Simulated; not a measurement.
## P2Ru (Pnnm): the gap up the ladder of methods

Wanted: a ladder of band gaps for P2Ru (Pnnm), from density functionals to G0W0.

Calculated with an electronic-structure code; density functionals, hybrids and G0W0, plane waves, PAW.

### Step 1. The starting structure

The structure is orthorhombic, space group Pnnm (No. 58). The conventional cell has a = 5.117 Å, b = 5.891 Å, c = 2.871 Å, α = 90.00°, β = 90.00°, γ = 90.00°. Nearest to P lie 1 P at 2.23 Å and 3 Ru at 2.35 to 2.37 Å. Nearest to Ru lie 6 P at 2.35 to 2.37 Å. Farther neighbours are not listed.

Structure file:

```cif
data_structure
_symmetry_space_group_name_H-M 'Pnnm'
_symmetry_Int_Tables_number 58
_cell_length_a 5.1169
_cell_length_b 5.8915
_cell_length_c 2.8709
_cell_angle_alpha 90.000
_cell_angle_beta 90.000
_cell_angle_gamma 90.000
_cell_volume 86.55
loop_
_atom_site_label
_atom_site_type_symbol
_atom_site_symmetry_multiplicity
_atom_site_Wyckoff_symbol
_atom_site_fract_x
_atom_site_fract_y
_atom_site_fract_z
_atom_site_occupancy
P1 P 4 g 0.16170 0.37270 0.00000 1
Ru1 Ru 2 a 0.00000 0.00000 0.00000 1
```

The cell and positions come from the Crystallography Open Database and are kept as given unless a step says otherwise.

The logs state that the PAW files were generated under PBE.

### Step 2. LDA on the 4×4×8 mesh

Levels along a band path and on the mesh show where this functional puts the band edges.

This step: DFT, LDA, plane waves, PAW; PAW set soft_1.

File input.yaml:

```yaml
crystal:
  lattice:
    - [5.1169, 0.0, 0.0]
    - [0.0, 5.8915, 0.0]
    - [0.0, 0.0, 2.8709]
  atoms:
    - { symbol: P, position: [0.1617, 0.3727, 0.0] }
    - { symbol: P, position: [0.8383, 0.6273, 0.0] }
    - { symbol: P, position: [0.6617, 0.1273, 0.5] }
    - { symbol: P, position: [0.3383, 0.8727, 0.5] }
    - { symbol: Ru, position: [0.0, 0.0, 0.0] }
    - { symbol: Ru, position: [0.5, 0.5, 0.5] }
kpoints:
  mp_grid: { grid: [4, 4, 8] }
  band_path:
    path:
      - [[0.0, 0.0, 0.0], [0.5, 0.0, 0.0], [0.5, 0.5, 0.0], [0.0, 0.5, 0.0], [0.0, 0.0, 0.0], [0.0, 0.0, 0.5], [0.5, 0.0, 0.5], [0.5, 0.5, 0.5], [0.0, 0.5, 0.5], [0.0, 0.0, 0.5]]
      - [[0.5, 0.0, 0.0], [0.5, 0.0, 0.5]]
      - [[0.0, 0.5, 0.0], [0.0, 0.5, 0.5]]
      - [[0.5, 0.5, 0.0], [0.5, 0.5, 0.5]]
    npoints: 10
hamiltonian:
  xc: lda
  pseudopotentials: { kind: paw, paw: { folder: soft_1 }, xc_functional: pbe }
scf:
  occupations: { method: fermi_dirac, width: 0.02 }
  n_extra_bands: 6
output:
  eigenvalues: true
```

Started as:

```console
$ dft run input.yaml --threads 24 --pin off --max-ram 82944MiB --backend cuda --events-out ev --progress --plain --runs-dir out --devices 1 --max-vram 78GiB
```

Numbers of over 12 decimals in the logs are rounded to 6 here.

Log:

```text
scf.n_extra_bands = 6 over 26 filled bands (N_el = 52.0): the run solves 32 bands
GPUs: using 1 of 1 available (devices: 1).
Engine: dft, aarch64-unknown-linux-gnu
Pseudopotentials: kind: paw
Pseudopotential: P, paw, valence charge 5, recommended cutoff 420 eV (normal), soft_1/P.paw
Pseudopotential: Ru, paw, valence charge 16, recommended cutoff 420 eV (normal), soft_1/Ru.paw
Functional definition: SPW92
  exchange = slater_x
  correlation = pw_c
device memory: the entry about to start is reckoned to put 2.3 GiB on a device that reports 171.9 GiB free (of which the cap on the GPU budget leaves the run 78.0 GiB)
GPU FFT provider: cuFFT
GPU libraries: cuBLAS 13.8.1, cuFFT 12.4.0, cuSOLVER 12.3.2
GPU matrix products: emulated (plane waves: as basis.precision tells), large ones in fixed point in workspaces of 1.00 GiB
Crystal: 6 atoms, lattice volume = 86.547 Å³
Basis set: ecut = 420 eV, 1671 PW (Γ)
Bands: 32, of which v1, the nominal top of the filled ones, is band 26 counted from 1 (25 counted from 0)
Symmetry: 8 space group operations
Space group: Pnnm (ITA 58), of the structure as read, at distance tolerance 4.4e-5 Å
k-points: 45 of 128
Non-local potential: P, projectors of the file, l = 0: 2, l = 1: 2, l = 2: 1
Non-local potential: Ru, projectors of the file, l = 0: 3, l = 1: 2, l = 2: 2, l = 3: 1
PAW form: soft (Blöchl's): semilocal exchange-correlation on the pseudo side does not see the compensation charge
PAW frozen core: P, regenerated for the run's functional, and the local potential with it (the file was generated under x = pbe(κ = 0.804, μ = 0.219515), c = pbe(β = 0.066725))
PAW frozen core: Ru, regenerated for the run's functional, and the local potential with it (the file was generated under x = pbe(κ = 0.804, μ = 0.219515), c = pbe(β = 0.066725))
PAW one-centre angular grid: P, 110 points (default); XC on 64 Gauss nodes
PAW one-centre angular grid: Ru, 590 points (default); XC on 64 Gauss nodes
Initial density: superposition of atomic densities (chi_scale 0.1, normalization cell, long waves kept (reshape's long-wave potential 0.00 eV rms))
Initial wavefunctions: pseudopotential atomic-orbital guess
GPU buffer pool allocated for 28800 grid points (all kernels)
GPU transforms: local potential and band sums: pruned to the plane-wave sphere, on 36×40×20
Functional: x = slater, c = lda
SCF iter   1: F=—  HF=-14426.518166 eV  |F-HF|=—  |Δ(HF+E_count)|=         —  Δρ=9.54e-2  dr2=7.73e0  ethr=3.10e-3  ⟨swp⟩=9.5  Hψ=7904  notcnv=0
preconditioner: auto → Resta (q_TF=auto, 2.506 Å⁻¹)  ε∞=10.2  [insulator: Δε(μ)=0.579 eV  Ē_g=7.907 eV  σ=0.020 eV  W_gap=1.00  n_scr=22 (ndim 8)  ℏωp=23.9 eV  f_vac=0.000  D(μ)=0.00/eV (n_scr^D=0)  ε∞_Penn≈10.2]
SCF iter   2: F=—  HF=-14425.079221 eV  |F-HF|=—  |Δ(HF+E_count)|=    1.44e0  Δρ=4.28e-2  dr2=1.21e0  ethr=3.10e-3  ⟨swp⟩=3.0  Hψ=2997  notcnv=0  defer=42
SCF iter   3: F=—  HF=-14424.779915 eV  |F-HF|=—  |Δ(HF+E_count)|=   2.99e-1  Δρ=8.03e-3  dr2=4.06e-2  ethr=2.32e-3  ⟨swp⟩=2.1  Hψ=2115  notcnv=0  defer=42
SCF iter   4: F=—  HF=-14424.771069 eV  |F-HF|=—  |Δ(HF+E_count)|=   8.85e-3  Δρ=1.08e-3  dr2=1.05e-3  ethr=7.82e-5  ⟨swp⟩=3.0  Hψ=2858  notcnv=0  defer=67
SCF iter   5: F=—  HF=-14424.770954 eV  |F-HF|=—  |Δ(HF+E_count)|=   1.16e-4  Δρ=2.60e-4  dr2=6.34e-5  ethr=2.03e-6  ⟨swp⟩=2.3  Hψ=2473  notcnv=0  defer=67
SCF iter   6: F=—  HF=-14424.770881 eV  |F-HF|=—  |Δ(HF+E_count)|=   7.20e-5  Δρ=5.16e-5  dr2=2.33e-6  ethr=1.22e-7  ⟨swp⟩=2.3  Hψ=2056  notcnv=0  defer=67
SCF iter   7: F=-14424.770881 eV  HF=-14424.770881 eV  |F-HF|=7.50e-9  |Δ(HF+E_count)|=   4.18e-7  Δρ=6.29e-6  dr2=3.34e-8  ethr=1.92e-10  ⟨swp⟩=8.0  Hψ=5733  notcnv=0
SCF 1 converged in 7 iterations: F = -14424.770881 eV  dr2 = 3.34e-8
[...]
device memory: the entry about to start is reckoned to put 4.1 GiB on a device that reports 171.9 GiB free (of which the cap on the GPU budget leaves the run 78.0 GiB)
NSCF: frozen V_eff on 124 k-points, pencils in batches of 32, up to order 144
SCF converged after 7 iterations
Free energy (F): -14424.770881 eV
Harris-Foulkes:  -14424.770881 eV  (|F-HF|=7.50e-9)
Internal energy: -14424.770881 eV  (E = F + TS)
E sigma→0 (E₀):  -14424.770881 eV
Entropy (-TS):   -0.000000 eV (-0.000 meV/atom)
Fermi energy:    13.821302 eV
--- Per-component energies (eV) ---
  E_band       = -257.505539
  E_kinetic    = 1208.317961
  E_local      = -4244.242310  (includes V_loc(G=0)·N_el)
  E_nonlocal   = 968.288528
  E_hartree    = 1552.806443
  E_xc         = -633.006748
  E_vxc        = -682.309384  (∫ρ·V_xc dr)
  E_paw        = -8881.712166  (= ΣΔE_a)
  E_vpaw       = -613.168512  (= ΣTr[D̂ρ^β])
  E_aug_tail   = 0.001115  (compensation charges beyond the density's cutoff)
  E_ewald      = -4396.836480
  E_core_change = 1.612775  (= ΣΔE_core)
  E_smearing   = -0.000000  (= −TS)
  E_closure    = 0.000000  (closes the sum)
  Σ components = -14424.770881   (vs F -14424.770881, Δ=0.00e0)
--- Band table (eV; the first three rows and the last of 45) ---
  k-point 0: bands = [... 22 lower, 12.3714, 12.7511, 13.0517, 13.3159, 15.1493, 16.6596, 17.0372, 17.5378, ... 2 higher]
  k-point 1: bands = [... 22 lower, 12.3322, 12.5061, 12.6037, 13.0595, 14.3536, 15.5135, 16.9713, 17.5368, ... 2 higher]
  k-point 2: bands = [... 22 lower, 12.2085, 12.2753, 12.5288, 12.7050, 14.0451, 14.3877, 16.6973, 16.7695, ... 2 higher]
  k-point 44: bands = [... 22 lower, 12.0503, 12.0503, 13.2975, 13.2975, 15.1306, 15.1306, 16.2853, 16.2853, ... 2 higher]
```

Wall time 1.3 s (1 × NVIDIA GB200 (shared by 2 runs) with 24 threads of Arm Neoverse V2, shared host); peak memory 1.1 GiB.

This step gave:

```
filled bands         : 26
gap                  : 0.4555 eV
valence top at       : T
conduction bottom at : k = (0.000, 0.000, 0.250)
least direct gap     : 0.9482 eV
```

Over mesh and path the gap is 0.456 eV, from k = (0.000, 0.500, 0.500) to k = (0.000, 0.000, 0.250). The least direct gap found is 0.948 eV, at k = (0.000, 0.250, 0.250).

### Step 3. LDA+SOC on the 4×4×8 mesh

This run has two-component orbitals with spin-orbit coupling.

This step: DFT, LDA with spin-orbit coupling, plane waves, PAW; PAW set soft_1.

input.yaml, the sections that differ from step 2:

```yaml
kpoints:
  mp_grid: { grid: [4, 4, 8] }
  band_path:
    path:
      - [0.0, 0.0, 0.0]
      - [0.5, 0.0, 0.0]
      - [0.5, 0.5, 0.0]
      - [0.0, 0.5, 0.0]
      - [0.0, 0.0, 0.5]
      - [0.5, 0.0, 0.5]
      - [0.5, 0.5, 0.5]
      - [0.0, 0.5, 0.5]
      - [0.0, 0.0, 0.25]
      - [0.0, 0.25, 0.25]
    npoints: 1
hamiltonian:
  xc: lda
  pseudopotentials: { kind: paw_fr, paw: { folder: soft_1 }, xc_functional: pbe }
scf:
  occupations: { method: fermi_dirac, width: 0.02 }
  n_extra_bands: 12
magnetization:
  noncollinear: true
  spin_orbit: true
# crystal, output: as in step 2
```

Log:

```text
[...]
GPUs: using 1 of 1 available (devices: 1).
[...]
non-collinear run that drives no moment, with spin-orbit: no starting moment large enough to seed its density (crystal.atoms[].spin), no starting occupations that ask for one, no magnetisation constraint and no magnetic field, so the semilocal B_xc is pinned to zero
concurrent solve slots: 23 of 24 are kept, ahead of what memory takes: no pass of the eigensolver takes more rounds on 23
[...]
GPU FFT provider: cuFFT
GPU libraries: cuBLAS 13.8.1, cuFFT 12.4.0, cuSOLVER 12.3.2
[...]
Crystal: 6 atoms, lattice volume = 86.547 Å³
Basis set: ecut = 420 eV, 1671 PW (Γ)
Bands: 64, of which v1, the nominal top of the filled ones, is band 52 counted from 1 (51 counted from 0)
Symmetry: 8 space group operations + 8 with time reversal
[...]
k-points: 45 of 128
[...]
site 2: m = (+0.0000, +0.0000, +0.0000) μB, |m| = 0.0000 μB  (R = 0.92 Å)
  site 3: m = (+0.0000, +0.0000, +0.0000) μB, |m| = 0.0000 μB  (R = 0.92 Å)
  site 4: m = (+0.0000, +0.0000, +0.0000) μB, |m| = 0.0000 μB  (R = 0.97 Å)
  site 5: m = (+0.0000, +0.0000, +0.0000) μB, |m| = 0.0000 μB  (R = 0.97 Å)
Free energy (F): -14427.820730 eV
[...]
Internal energy: -14427.820730 eV  (E = F + TS)
E sigma→0 (E₀):  -14427.820730 eV
Entropy (-TS):   -0.000000 eV (-0.000 meV/atom)
Fermi energy:    13.826525 eV
[...]
--- Band table (eV; the first three rows and the last of 45) ---
  k-point 0: bands = [... 48 lower, 13.0601, 13.0601, 13.3337, 13.3337, 15.1500, 15.1500, 16.6596, 16.6596, ... 8 higher]
  k-point 1: bands = [... 48 lower, 12.6149, 12.6149, 13.0789, 13.0789, 14.3582, 14.3582, 15.5147, 15.5147, ... 8 higher]
  k-point 2: bands = [... 48 lower, 12.5208, 12.5208, 12.7230, 12.7230, 14.0526, 14.0526, 14.3902, 14.3902, ... 8 higher]
  k-point 44: bands = [... 48 lower, 13.2967, 13.2967, 13.2967, 13.2967, 15.1343, 15.1343, 15.1343, 15.1343, ... 8 higher]
[key lines of the parts left out:]
SCF converged after 8 iterations
Magnetization: |M| = 0.0000 μB,  M = (+0.0000, +0.0000, +0.0000) μB
```

Wall time 1.8 s (1 × NVIDIA GB200 (shared by 2 runs) with 24 threads); peak memory 1.1 GiB; 11 s of CPU time.

Numbers from this step:

- gap: 0.4478 eV
- valence top at: T
- conduction bottom at: k = (0.000, 0.000, 0.250)
- least direct gap: 0.9411 eV

Over mesh and listed points the gap is 0.448 eV, from k = (0.000, 0.500, 0.500) to k = (0.000, 0.000, 0.250). The least direct gap found is 0.941 eV, at k = (0.000, 0.250, 0.250). LDA+SOC against LDA: 0.448 − 0.456 = −0.008 eV, with the same mesh, set of files (read in its fully relativistic form for the spin-orbit run) and cutoff, and both edges at the same k points. The spin-orbit run sees mesh and listed points alone, so its gap is an upper bound: the coupling can move an edge off these points, and the change over the zone, its sign included where it is small, is not known.

### Step 4. HSE06 on the 4×4×6 mesh

HSE06 mixes in a quarter of exact exchange at short range.

This step: DFT, HSE06, plane waves, PAW; PAW set soft_1.

input.yaml, the sections that differ from step 3:

```yaml
kpoints:
  mp_grid: { grid: [4, 4, 6] }
  band_path:
    path:
      - [0.0, 0.0, 0.0]
      - [0.5, 0.0, 0.0]
      - [0.5, 0.5, 0.0]
      - [0.0, 0.5, 0.0]
      - [0.0, 0.0, 0.5]
      - [0.5, 0.0, 0.5]
      - [0.5, 0.5, 0.5]
      - [0.0, 0.5, 0.5]
      - [0.0, 0.0, 0.25]
      - [0.0, 0.25, 0.25]
    npoints: 1
hamiltonian:
  xc: hse06
  pseudopotentials: { kind: paw, paw: { folder: soft_1 } }
scf:
  occupations: { method: fixed }
  n_extra_bands: 6
# crystal, output: as in step 3
# magnetization: removed
```

Log:

```text
[...]
GPUs: using 1 of 1 available (devices: 1).
[...]
davidson cushion auto → on  (no smearing: the cushion is to keep the highest requested band from converging to the state above it; pin scf.eigensolver.cushion to override)
[...]
GPU FFT provider: cuFFT
GPU libraries: cuBLAS 13.8.1, cuFFT 12.4.0, cuSOLVER 12.3.2
[...]
Crystal: 6 atoms, lattice volume = 86.547 Å³
Basis set: ecut = 420 eV, 1671 PW (Γ)
[...]
Fermi energy:    13.351813 eV
[...]
--- Band table (eV; the first three rows and the last of 36) ---
  k-point 0: bands = [... 22 lower, 11.7557, 12.3919, 12.4093, 12.6394, 15.6107, 17.3327, 17.6936, 18.2168, ... 2 higher]
  k-point 1: bands = [... 22 lower, 11.7685, 12.0220, 12.0245, 12.2637, 14.4922, 15.5106, 17.5584, 17.9837, ... 2 higher]
  k-point 2: bands = [... 22 lower, 11.4382, 12.1159, 12.3019, 12.4490, 14.7554, 14.8360, 16.9947, 17.0761, ... 2 higher]
  k-point 35: bands = [... 22 lower, 11.4249, 11.4249, 12.9804, 12.9804, 15.8290, 15.8290, 16.9923, 16.9923, ... 2 higher]
[key lines of the parts left out:]
Free energy (F): -14790.133521 eV
```

Wall time 6.1 s (1 × NVIDIA GB200 (shared by 2 runs) with 24 threads); peak memory 1.8 GiB; 35 s of CPU time.

Numbers from this step:

```
gap                     : 1.076 eV
valence top at          : T
conduction bottom at    : k = (0.000, 0.000, 0.250)
least direct gap        : 1.804 eV
exact-exchange fraction : 0.25
```

Over mesh and listed points the gap is 1.076 eV, from k = (0.000, 0.500, 0.500) to k = (0.000, 0.000, 0.250). The least direct gap found is 1.804 eV, at k = (0.000, 0.250, 0.250). On the 4×4×6 mesh alone the same run gives 1.140 eV, so that mesh misses an edge of HSE06: 1.140 − 1.076 = +0.064 eV. HSE06 against LDA: 1.076 − 0.456 = +0.620 eV. The runs also differ in mesh (4×4×8 and 4×4×6), so how much of this comes from the functional alone is not known. The program's warnings for this run: metallic iterate.

### Step 5. G0W0@LDA, 4×4×6 mesh, 555 empty bands, screening to 200 eV, PAW set soft_1 files

G0W0 replaces the xc potential by a self-energy built once from the orbitals of the start. Levels are corrected in the window of bands that the input names, at points of the mesh.

This step: G0W0 on LDA, plane waves, PAW; PAW set soft_1.

File input.yaml:

```yaml
crystal:
  lattice:
    - [5.1169, 0.0, 0.0]
    - [0.0, 5.8915, 0.0]
    - [0.0, 0.0, 2.8709]
  atoms:
    - { symbol: P, position: [0.1617, 0.3727, 0.0] }
    - { symbol: P, position: [0.8383, 0.6273, 0.0] }
    - { symbol: P, position: [0.6617, 0.1273, 0.5] }
    - { symbol: P, position: [0.3383, 0.8727, 0.5] }
    - { symbol: Ru, position: [0.0, 0.0, 0.0] }
    - { symbol: Ru, position: [0.5, 0.5, 0.5] }
kpoints:
  mp_grid: { grid: [4, 4, 6] }
hamiltonian:
  xc: lda
  pseudopotentials: { kind: paw, paw: { folder: soft_1 }, xc_functional: pbe }
scf:
  occupations: { method: fixed }
gw:
  n_empty_bands: 555
  ecut_chi: 200.0
  qp_bands: [v2, c2]
  qp_kpoints: band_edges
  screening: { model: contour_deformation }
```

Log:

```text
GPUs: using 1 of 1 available (devices: 1).
[...]
Crystal: 6 atoms, lattice volume = 86.547 Å³
Basis set: ecut = 420 eV, 1671 PW (Γ)
Bands: 32, of which v1, the nominal top of the filled ones, is band 26 counted from 1 (25 counted from 0)
Symmetry: 8 space group operations
[...]
k-points: 36 of 96
[...]
20    26     13.0857   -26.7061     3.2556   -23.6462  0.7170    13.2806    13.2814  root
    20    27     16.5035   -15.9624    -4.3575   -20.7658  0.7534    16.9524    16.9493  root
[...]
35    25     13.2976   -18.8233     1.3935   -17.2328  0.7624    13.1001    13.1006  root
    35    26     13.2976   -18.8233     1.3935   -17.2328  0.7624    13.1001    13.1006  root
    35    27     15.1270   -19.0132    -4.3656   -23.9160  0.7240    15.6713    15.6642  root
    35    28     15.1270   -19.0132    -4.3656   -23.9160  0.7240    15.6713    15.6642  root
[key lines of the parts left out:]
SCF converged after 8 iterations
Free energy (F): -14424.761857 eV
```

The job ended after 29 s (1 × NVIDIA GB200 (shared by 2 runs) with 24 threads; peak memory 3.7 GiB).

This step gave:

| Quantity | Value |
| --- | --- |
| bands summed | 581 |
| RPA ε∞ on this mesh (eigenvalues) | 17.23, 21.31, 22.17 |
| plane waves in the screening matrix | 549 |
| G0W0 gap over the corrected points | 0.8948 eV |
| k of the valence top | 0, 0, 0 |
| k of the conduction bottom | 0, 0, 0.1667 |
| starting gap on the mesh | 0.5418 eV |
| Z at the valence top | 0.7188 |
| Z at the conduction bottom | 0.7516 |
| least direct G0W0 gap over the corrected points | 1.358 eV |

Over 29 of 36 irreducible mesh points the G0W0 gap is 0.895 eV, from k = Γ to k = (0.000, 0.000, 0.167). The LDA gap of this run on the mesh is 0.542 eV. Other states bound it: the two that bound the G0W0 gap lie 0.819 eV apart in LDA, so state for state the correction is 0.895 − 0.819 = +0.076 eV, while gap against gap it is 0.895 − 0.542 = +0.353 eV.

(Part 1 of 2 ends here.)

[Paths, hosts, dates, memory and timing lines, banners, echoed tables and standing remarks are left out of the program output.]

[Logs are printed without paths, hosts, clocks, repeated set-up lines and the standing remarks that a program may print on its own settings, such as how far it seeks lower states.]

[Runs of the session that timed out or met a known fault of the program may be left out.]

[Cells called generated may have been cut or substituted from an entry of the Crystallography Open Database or the Materials Project.]

[Hosts, paths, dates, database ids (printed as entryN), source tags and the programs' standing remarks are cut or masked in the printed files.]

[Where an RPA ε∞ is given, it is that of the G0W0 mesh and is not shown converged in it. Names of k-points follow the symmetry that the program found, which can be lower than the space group named. Band edges on a path are those of the sampled points; other points can move an edge, and change direct to indirect where valleys lie close.]

[Hybrid gaps are those of their k-mesh and are not shown converged in it.]
